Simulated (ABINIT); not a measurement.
# CuCl (Nantokite): G0W0 with ABINIT, start to end

Aim: the G0W0 gap of CuCl (Nantokite) on PBE, step by step.

Method: PBE and many-body steps on it, plane waves, in ABINIT 10.8.3.

This is a report of a sequence of runs, with most program output left out.

The database entry behind the starting cell differs from later determinations by our own check (0.1 to 0.3 % short, probably kX units), so it need not match the best structure at ambient conditions.

In doubt: a PseudoDojo file used here is known to give poor structures and forces, which bears on pressures, cells, forces and phonons.

### 1. Starting point

Symmetry: F-43m, No. 216, cubic system. Conventional cell: a = 5.406 Å, b = 5.406 Å, c = 5.406 Å, α = 90.00°, β = 90.00°, γ = 90.00°. Cu has 4 Cl at 2.34 Å nearest. Cl has 4 Cu at 2.34 Å nearest. Farther neighbours and most contacts between anions are not listed.

Structure file:

```cif
data_structure
_symmetry_space_group_name_H-M 'P 1'
_symmetry_Int_Tables_number 1
_cell_length_a 3.8224
_cell_length_b 3.8224
_cell_length_c 3.8224
_cell_angle_alpha 60.000
_cell_angle_beta 60.000
_cell_angle_gamma 60.000
_cell_volume 39.49
loop_
_atom_site_label
_atom_site_type_symbol
_atom_site_fract_x
_atom_site_fract_y
_atom_site_fract_z
_atom_site_occupancy
Cu1 Cu 0.00000 0.00000 0.00000 1
Cl2 Cl 0.25000 0.25000 0.25000 1
```

The cell and positions come from the Crystallography Open Database and are kept as given unless a step says otherwise.

### 2. Ground state

This step: ABINIT 10.8.3; DFT, PBE, plane waves, norm-conserving pseudopotentials.

The ground-state density comes first.

run.abi

```
acell 3*1.0 Angstrom
rprim 
  -0.000000000000 2.702850000000 2.702850000000
  2.702850000000 -0.000000000000 2.702850000000
  2.702850000000 2.702850000000 -0.000000000000
ntypat 2
znucl 29 17
natom 2
typat 1 2
xred 
  0.000000000000 0.000000000000 0.000000000000
  0.250000000000 0.250000000000 0.250000000000
pp_dirpath "pseudos"
pseudos "Cu.upf, Cl.upf"
ecut 42
ngkpt 6 6 6
nshiftk 1
shiftk 0 0 0
kptopt 1
chksymbreak 0
nband 18
occopt 1
tolvrs 1e-10
nstep 60
prtwf 0
optforces 0
optstress 0
indata_prefix "in"
outdata_prefix "out"
tmpdata_prefix "tmp"
```

On the command line:

```bash
$ OMP_NUM_THREADS=1 mpirun -n 4 abinit run.abi > log
```

The job ended after 15 s (4 MPI ranks of Arm Neoverse V2, shared host; peak memory 0.35 GiB; 60 s of CPU time).

Numbers from this step:

```
total energy               : -5606.5492 eV
gap                        : 0.5333 eV
k of the valence top       : 0, 0, 0
k of the conduction bottom : 0, 0, 0
least direct gap           : 0.5333 eV
```

The gap is direct, at Γ.

### 3. Bands along the symmetry lines

Levels along a band path, at the cheap level, show where the edges lie and whether the meshes to come will hold them.

run.abi

```
acell 3*1.0 Angstrom
rprim 
  -0.000000000000 2.702850000000 2.702850000000
  2.702850000000 -0.000000000000 2.702850000000
  2.702850000000 2.702850000000 -0.000000000000
ntypat 2
znucl 29 17
natom 2
typat 1 2
xred 
  0.000000000000 0.000000000000 0.000000000000
  0.250000000000 0.250000000000 0.250000000000
pp_dirpath "pseudos"
pseudos "Cu.upf, Cl.upf"
ecut 42
iscf -2
irdden 1
kptopt 0
nkpt 50
kpt 
  0.00000000 0.00000000 0.00000000
  -0.06250000 -0.06250000 0.00000000
  -0.12500000 -0.12500000 0.00000000
  -0.18750000 -0.18750000 0.00000000
  -0.25000000 -0.25000000 0.00000000
  -0.31250000 -0.31250000 0.00000000
  -0.37500000 -0.37500000 0.00000000
  -0.43750000 -0.43750000 0.00000000
  -0.50000000 -0.50000000 0.00000000
  -0.48437500 -0.48437500 0.03125000
  -0.46875000 -0.46875000 0.06250000
  -0.45312500 -0.45312500 0.09375000
  -0.43750000 -0.43750000 0.12500000
  -0.42187500 -0.42187500 0.15625000
  -0.40625000 -0.40625000 0.18750000
  -0.39062500 -0.39062500 0.21875000
  -0.37500000 -0.37500000 0.25000000
  -0.37500000 0.00000000 0.37500000
  -0.32812500 0.00000000 0.32812500
  -0.28125000 0.00000000 0.28125000
  -0.23437500 0.00000000 0.23437500
  -0.18750000 0.00000000 0.18750000
  -0.14062500 0.00000000 0.14062500
  -0.09375000 0.00000000 0.09375000
  -0.04687500 0.00000000 0.04687500
  0.00000000 0.00000000 0.00000000
  0.00000000 0.00000000 0.06250000
  0.00000000 0.00000000 0.12500000
  0.00000000 0.00000000 0.18750000
  0.00000000 0.00000000 0.25000000
  0.00000000 0.00000000 0.31250000
  0.00000000 0.00000000 0.37500000
  0.00000000 0.00000000 0.43750000
  -0.00000000 -0.00000000 0.50000000
  -0.06250000 -0.03125000 0.46875000
  -0.12500000 -0.06250000 0.43750000
  -0.18750000 -0.09375000 0.40625000
  -0.25000000 -0.12500000 0.37500000
  -0.31250000 -0.15625000 0.34375000
  -0.37500000 -0.18750000 0.31250000
  -0.43750000 -0.21875000 0.28125000
  -0.50000000 -0.25000000 0.25000000
  -0.50000000 -0.28125000 0.21875000
  -0.50000000 -0.31250000 0.18750000
  -0.50000000 -0.34375000 0.15625000
  -0.50000000 -0.37500000 0.12500000
  -0.50000000 -0.40625000 0.09375000
  -0.50000000 -0.43750000 0.06250000
  -0.50000000 -0.46875000 0.03125000
  -0.50000000 -0.50000000 0.00000000
istwfk *1
nband 20
nbdbuf 2
tolwfr 1e-08
nstep 40
prtwf 0
prtvol 0
indata_prefix "in"
outdata_prefix "out"
tmpdata_prefix "tmp"
```

Wall time 16 s (4 MPI ranks); peak memory 0.31 GiB; 65 s of CPU time.

Numbers from this step:

* gap: 0.5333 eV
* k of the valence top: 0, 0, 0
* k of the conduction bottom: 0, 0, 0
* least direct gap: 0.5333 eV

The gap is 0.533 eV, as in the run before at this level.

Electronic bands along the path, in eV, zero at the top of the highest filled band:

| point | band 10 | band 11 | band 12 | band 13 | band 14 | band 15 | band 16 | band 17 |
| --- | --- | --- | --- | --- | --- | --- | --- | --- |
| Γ | -1.50 | 0.00 | 0.00 | 0.00 | 0.53 | 6.64 | 6.64 | 6.64 |
| halfway | -1.40 | -0.64 | -0.60 | -0.60 | 2.81 | 4.95 | 8.15 | 8.15 |
| X | -1.39 | -1.31 | -1.11 | -1.11 | 3.42 | 4.44 | 8.76 | 10.96 |
| halfway | -1.42 | -1.35 | -1.04 | -1.04 | 3.70 | 4.63 | 8.52 | 10.18 |
| U | -1.42 | -1.34 | -1.03 | -0.88 | 4.19 | 5.09 | 8.04 | 9.13 |
| jump to K | -1.42 | -1.34 | -1.03 | -0.88 | 4.19 | 5.09 | 8.04 | 9.13 |
| halfway | -1.44 | -0.92 | -0.73 | -0.26 | 2.99 | 5.91 | 6.68 | 7.45 |
| Γ | -1.50 | 0.00 | 0.00 | 0.00 | 0.53 | 6.64 | 6.64 | 6.64 |
| halfway | -1.50 | -0.84 | -0.26 | -0.26 | 2.19 | 6.00 | 7.14 | 7.14 |
| L | -1.42 | -1.37 | -0.57 | -0.57 | 2.88 | 6.80 | 7.08 | 7.08 |
| halfway | -1.47 | -1.32 | -0.90 | -0.69 | 4.13 | 5.57 | 6.98 | 8.22 |
| W | -1.59 | -1.32 | -1.12 | -0.79 | 5.03 | 5.20 | 7.39 | 7.77 |
| halfway | -1.52 | -1.32 | -1.11 | -0.91 | 4.04 | 4.77 | 8.30 | 9.07 |
| X | -1.39 | -1.31 | -1.11 | -1.11 | 3.42 | 4.44 | 8.76 | 10.96 |

### 4. Empty states on the mesh, 4×4×4 mesh, 83 bands

The sums over transitions need many empty states on a uniform mesh; this step solves for them.

run.abi

```
acell 3*1.0 Angstrom
rprim 
  -0.000000000000 2.702850000000 2.702850000000
  2.702850000000 -0.000000000000 2.702850000000
  2.702850000000 2.702850000000 -0.000000000000
ntypat 2
znucl 29 17
natom 2
typat 1 2
xred 
  0.000000000000 0.000000000000 0.000000000000
  0.250000000000 0.250000000000 0.250000000000
pp_dirpath "pseudos"
pseudos "Cu.upf, Cl.upf"
ecut 42
ngkpt 4 4 4
nshiftk 1
shiftk 0 0 0
kptopt 1
chksymbreak 0
iscf -2
irdden 1
istwfk *1
nband 83
nbdbuf 6
tolwfr 1e-09
nstep 60
prtvol 0
indata_prefix "in"
outdata_prefix "out"
tmpdata_prefix "tmp"
```

The job ended after 15 s (4 MPI ranks; peak memory 0.3 GiB).

This step gave:

```
gap                                                           : 0.5333 eV
k of the valence top                                          : 0, 0, 0
k of the conduction bottom                                    : 0, 0, 0
least direct gap                                              : 0.5333 eV
k points computed                                             : 8
lowest point of the top converged band, above the valence top : 70.7224 eV
```

On this mesh the gap is 0.533 eV.

### 5. Screening, 4×4×4 mesh, 77 bands, screening to 136.1 eV

The RPA dielectric matrix is built and inverted for each q.

This step: RPA screening on PBE, plane waves, norm-conserving pseudopotentials.

Edit run.abi of step 4 so:

```diff
@@ -20,10 +20,11 @@
 chksymbreak 0
-iscf -2
-irdden 1
 istwfk *1
-nband 83
-nbdbuf 6
-tolwfr 1e-09
-nstep 60
-prtvol 0
+occopt 1
+irdwfk 1
+optdriver 3
+nband 77
+ecuteps 5
+inclvkb 2
+awtr 1
+symchi 1
 indata_prefix "in"
```

Run time: 13 s. Hardware: 4 MPI ranks; peak memory 0.64 GiB.

This step gave:

```
ε∞ with local fields, on this mesh, along the program's q direction : 15.02
the same without local fields                                       : 15.40
plasma frequency                                                    : 30.13 eV
plane waves in the screening matrix                                 : 137
```

Local fields lower ε∞ by 2 %. On a Γ-centred mesh this coarse the value itself is usually too large, while a short band sum pulls it down.

### 6. Self-energy, 4×4×4 mesh, 77 bands, screening to 136.1 eV

The self-energy is evaluated for the states that the input lists, and the levels follow from it, in one-shot runs by the linearised quasiparticle equation.

This step: G0W0 on PBE, plane waves, norm-conserving pseudopotentials.

Edit run.abi of step 5 so:

```diff
@@ -23,8 +23,15 @@
 irdwfk 1
-optdriver 3
+optdriver 4
 nband 77
+gwcalctyp 0
+ecutsigx 42
+symsigma 1
+nkptgw 1
+kptgw 
+  0.0000000000 0.0000000000 0.0000000000
+bdgw 
+  11 17
 ecuteps 5
-inclvkb 2
-awtr 1
-symchi 1
+irdscr 1
+ppmodel 1
 indata_prefix "in"
```

Run time: 3.3 s. Hardware: 4 MPI ranks; peak memory 0.55 GiB; 13 s of CPU time.

This step gave:

```yaml
g0w0_gap_on_the_points_computed: 1.136 eV
starting_gap_on_the_mesh: 0.5333 eV
k_of_the_valence_top: 0, 0, 0
k_of_the_conduction_bottom: 0, 0, 0
z_at_the_valence_top: 0.743
z_at_the_conduction_bottom: 0.815
least_direct_g0w0_gap_on_the_computed_points: 1.136 eV
```

The gap on the mesh goes from 0.53 eV to 1.14 eV, a correction of +0.60 eV.

Limits: finite bands, cutoff and mesh; d shell near the gap, gap tends to lie low; coarse k mesh. v1 is the top filled band, c1 the lowest empty one. The levels before and after the correction (eV, zero at the valence-band top of each column):

|  | conduction bottom | valence top |
| --- | --- | --- |
| Kohn-Sham | 0.53 | 0.00 |
| G0W0 | 1.14 | 0.00 |

|  | level | energy (eV) |
| --- | --- | --- |
| Kohn-Sham | Γ v3-v1 | 0.000 |
| Kohn-Sham | Γ c1 | 0.533 |
| Kohn-Sham | Γ c2-c4 | 6.641 |
| G0W0 | Γ v3-v1 | 0.000 |
| G0W0 | Γ c1 | 1.136 |
| G0W0 | Γ c2-c4 | 7.662 |

### 7. Where the time went

Times are wall times on 4 MPI ranks of Arm Neoverse V2, shared host, good to a factor of about two.

```csv
step,time,share,memory (GiB)
ground state,15 s,24 %,0.35
bands along the symmetry lines,16 s,26 %,0.31
empty states on the mesh,15 s,23 %,0.3
screening,13 s,21 %,0.64
self-energy,3.3 s,5 %,0.55
```

### 8. Results

| Item | Value |
| --- | --- |
| PBE gap | 0.53 eV, direct |
| G0W0 gap on the mesh | 1.14 eV |
| GW settings | 4×4×4 mesh, 77 bands, screening to 136.1 eV, Godby-Needs plasmon pole |
| known limits | not at the basis limit; d shell near the gap, gap tends to lie low; coarse k mesh |

In words: G0W0 moves the gap on the mesh from 0.53 eV to 1.14 eV (+0.60 eV), with Z of 0.74 and 0.81 at the edges. Local fields lower the RPA ε∞ on this mesh from 15.40 to 15.02; a Γ-centred mesh this coarse tends to raise both, most where the direct gap is narrow, while a short band sum lowers them. Only 1 of the mesh's irreducible points was corrected, so a valley elsewhere could overtake. Bands and cutoff are finite, so the gap is not at the basis limit. The miss can reach some tenths of an eV and take either sign; the mesh is an error of its own. In the G0W0 run levels were corrected at 1 k point alone, so a gap called «on the mesh» is the least over those, and an edge elsewhere would be missed. The 4×4×4 mesh is coarse for this cell, which bears on the long-range parts of exchange and screening. A d shell, filled or nearly so, lies near the gap. One-shot GW converges very slowly in bands there, not always from below, and on a semilocal start the gap tends to come out low; starts rich in exact exchange can overshoot instead.

[Paths, hosts, dates, memory and timing lines, banners, echoed tables and standing remarks are left out of the program output.]

[Logs are printed without paths, hosts, clocks, repeated set-up lines and the standing remarks that a program may print on its own settings, such as how far it seeks lower states.]

[Runs of the session that timed out or met a known fault of the program may be left out.]

[Hosts, paths, dates, database ids (printed as entryN), source tags and the programs' standing remarks are cut or masked in the printed files.]

[G0W0 gaps are taken among the corrected bands and points alone; a level outside them can change the order at an edge.]

[Where the unnamed code stands beside ABINIT at settings called matched, ABINIT's density can come from a denser mesh and the files from another edition; pairs whose starting gaps differed by over 0.03 eV were left out, so agreement reads better than it is.]
